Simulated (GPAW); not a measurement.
Consider BaTi2As2O (P4/mmm).

```xyz
6
Lattice="4.0650 0.0000 0.0000 0.0000 4.0650 0.0000 0.0000 0.0000 7.3674" Properties=species:S:1:pos:R:3 pbc="T T T"
Ba    2.0325    2.0325    3.6837
As    0.0000    0.0000    5.5771
As    0.0000    0.0000    1.7903
Ti    2.0325    0.0000    0.0000
Ti    0.0000    2.0325    0.0000
O     2.0325    2.0325    0.0000
```

Absorber: atom 4, with 2 O at 2.03 Å (linear, site symmetry mmm). Method: GPAW, LDA + U (Ti 3 eV), excited-electron core hole (neutral cell), 12-atom cell with 5.7 Å between holes, 3×3×3 k points, dipole transitions, Gaussian full width 0.94 eV up to 4 eV, rising linearly to 3.5 eV at 25 eV.

**Question.** Where do the maxima of the Ti K edge fall?

Main maxima up to 30 eV above the zero (height): 0.9 eV (0.25), 4.8 eV (0.70), 9.0 eV (1.44), 11.2 eV (1.43), 15.8 eV (1.43) and 28.0 eV (1.05). A K edge sees empty p states, which here mix into the lowest empty bands, so that weight starts at the zero. The total-energy difference is 4970.77 eV. One term is added: -22.68 eV, since the hole is spin-paired here and a spin-polarised one costs that much less in the free atom (computed apart). The photon energy is then 4948.09 eV. The tabulated edge of the element is 4966 eV. The functional leaves an error in such absolute values: in the free atom LDA prices this hole 13.2 eV below PBE (computed apart), and PBE is itself good to a few eV.

The Ti K spectrum (energy from the lowest empty level; intensity scaled to a mean of 1 over the first 20 eV; polarised curves are means over the symmetry-equivalent atoms):

| E (eV) | isotropic | ε ⊥ c | ε ∥ c |
| --- | --- | --- | --- |
| -2.0 | 0.00 | 0.00 | 0.00 |
| -1.5 | 0.00 | 0.00 | 0.00 |
| -1.0 | 0.00 | 0.00 | 0.00 |
| -0.5 | 0.02 | 0.02 | 0.02 |
| 0.0 | 0.09 | 0.11 | 0.06 |
| 0.5 | 0.22 | 0.27 | 0.11 |
| 1.0 | 0.25 | 0.28 | 0.18 |
| 1.5 | 0.20 | 0.19 | 0.23 |
| 2.0 | 0.17 | 0.16 | 0.19 |
| 2.5 | 0.20 | 0.18 | 0.25 |
| 3.0 | 0.26 | 0.20 | 0.39 |
| 3.5 | 0.35 | 0.23 | 0.59 |
| 4.0 | 0.49 | 0.33 | 0.80 |
| 4.5 | 0.64 | 0.46 | 1.00 |
| 5.0 | 0.68 | 0.51 | 1.01 |
| 5.5 | 0.50 | 0.38 | 0.72 |
| 6.0 | 0.50 | 0.39 | 0.74 |
| 6.5 | 0.77 | 0.58 | 1.15 |
| 7.0 | 0.99 | 0.79 | 1.40 |
| 7.5 | 1.07 | 0.86 | 1.51 |
| 8.0 | 1.19 | 0.90 | 1.75 |
| 8.5 | 1.35 | 1.10 | 1.87 |
| 9.0 | 1.44 | 1.28 | 1.76 |
| 9.5 | 1.39 | 1.25 | 1.68 |
| 10.0 | 1.34 | 1.17 | 1.67 |
| 10.5 | 1.37 | 1.22 | 1.67 |
| 11.0 | 1.42 | 1.31 | 1.66 |
| 11.5 | 1.42 | 1.34 | 1.58 |
| 12.0 | 1.36 | 1.33 | 1.44 |
| 12.5 | 1.31 | 1.33 | 1.27 |
| 13.0 | 1.27 | 1.35 | 1.11 |
| 13.5 | 1.25 | 1.38 | 0.99 |
| 14.0 | 1.27 | 1.42 | 0.95 |
| 14.5 | 1.32 | 1.48 | 1.00 |
| 15.0 | 1.39 | 1.53 | 1.10 |
| 15.5 | 1.43 | 1.53 | 1.21 |
| 16.0 | 1.43 | 1.51 | 1.26 |
| 16.5 | 1.40 | 1.48 | 1.25 |
| 17.0 | 1.36 | 1.43 | 1.20 |
| 17.5 | 1.31 | 1.39 | 1.14 |
| 18.0 | 1.26 | 1.36 | 1.07 |
| 18.5 | 1.24 | 1.35 | 1.00 |
| 19.0 | 1.23 | 1.36 | 0.96 |
| 19.5 | 1.23 | 1.38 | 0.94 |
| 20.0 | 1.23 | 1.38 | 0.95 |
| 20.5 | 1.23 | 1.36 | 0.99 |
| 21.0 | 1.23 | 1.32 | 1.04 |
| 21.5 | 1.20 | 1.26 | 1.08 |
| 22.0 | 1.17 | 1.21 | 1.09 |
| 22.5 | 1.12 | 1.15 | 1.06 |
| 23.0 | 1.08 | 1.11 | 1.00 |
| 23.5 | 1.04 | 1.08 | 0.95 |
| 24.0 | 1.00 | 1.05 | 0.91 |
| 24.5 | 0.98 | 1.03 | 0.89 |
| 25.0 | 0.97 | 1.01 | 0.90 |
| 25.5 | 0.97 | 0.99 | 0.93 |
| 26.0 | 0.98 | 0.98 | 0.97 |
| 26.5 | 1.00 | 0.99 | 1.01 |
| 27.0 | 1.02 | 1.01 | 1.04 |
| 27.5 | 1.04 | 1.03 | 1.05 |
| 28.0 | 1.05 | 1.05 | 1.03 |
| 28.5 | 1.04 | 1.06 | 0.99 |
| 29.0 | 1.02 | 1.06 | 0.94 |
| 29.5 | 1.01 | 1.06 | 0.90 |
| 30.0 | 0.99 | 1.05 | 0.87 |
| 30.5 | 0.99 | 1.05 | 0.88 |
| 31.0 | 1.00 | 1.05 | 0.91 |
| 31.5 | 1.02 | 1.05 | 0.95 |
| 32.0 | 1.02 | 1.04 | 0.98 |

The unit cell's mesh shows no gap over 0.35 eV. That is right for a metallic compound; for a small-gap or correlated insulator it would be the fault of the functional or of the assumed magnetic order, and the hole would be screened too well. Quadrupole 1s→3d transitions, which feed the pre-edge, are not in the dipole spectrum. The holes are only 5.7 Å apart, so the shape is probably not converged with cell size; no larger cell was run here. The mesh is coarse (0.39 Å⁻¹ between points), so small maxima may be mesh ripples. The structure is a computed Materials Project entry and may be a hypothetical form.

What the underlying runs cost (GPAW, LDA+U, BaTi2As2O, cutoff 500 eV), all on 2 MPI ranks of Arm Neoverse V2, shared host:

| run | atoms | k-mesh | spectrum's k-mesh | empty bands | core hole | wall time |
| --- | --- | --- | --- | --- | --- | --- |
| SCF | 6 | 5×5×3 | – | – | – | 29 s |
| core-level spectrum | 12 | 3×3×3 | 3×3×3 | 167 | XCH | 5.5 min |

[Banner, clock and machine lines of the logs are left out without a mark of their own.]

[Logs are printed without paths, hosts, clocks, repeated set-up lines and the standing remarks that a program may print on its own settings, such as how far it seeks lower states.]

[Hosts, paths, dates, database ids (printed as entryN), source tags and the programs' standing remarks are cut or masked in the printed files.]

[Lists of maxima count a maximum above −3 eV only where it reaches 4 % of the highest in the window and stands out from its surroundings by 2 % of it (1.5 % where it reaches 55 %); shoulders and weaker maxima are passed over, and of the rest the first, up to two pre-edge ones and the few strongest are named.]
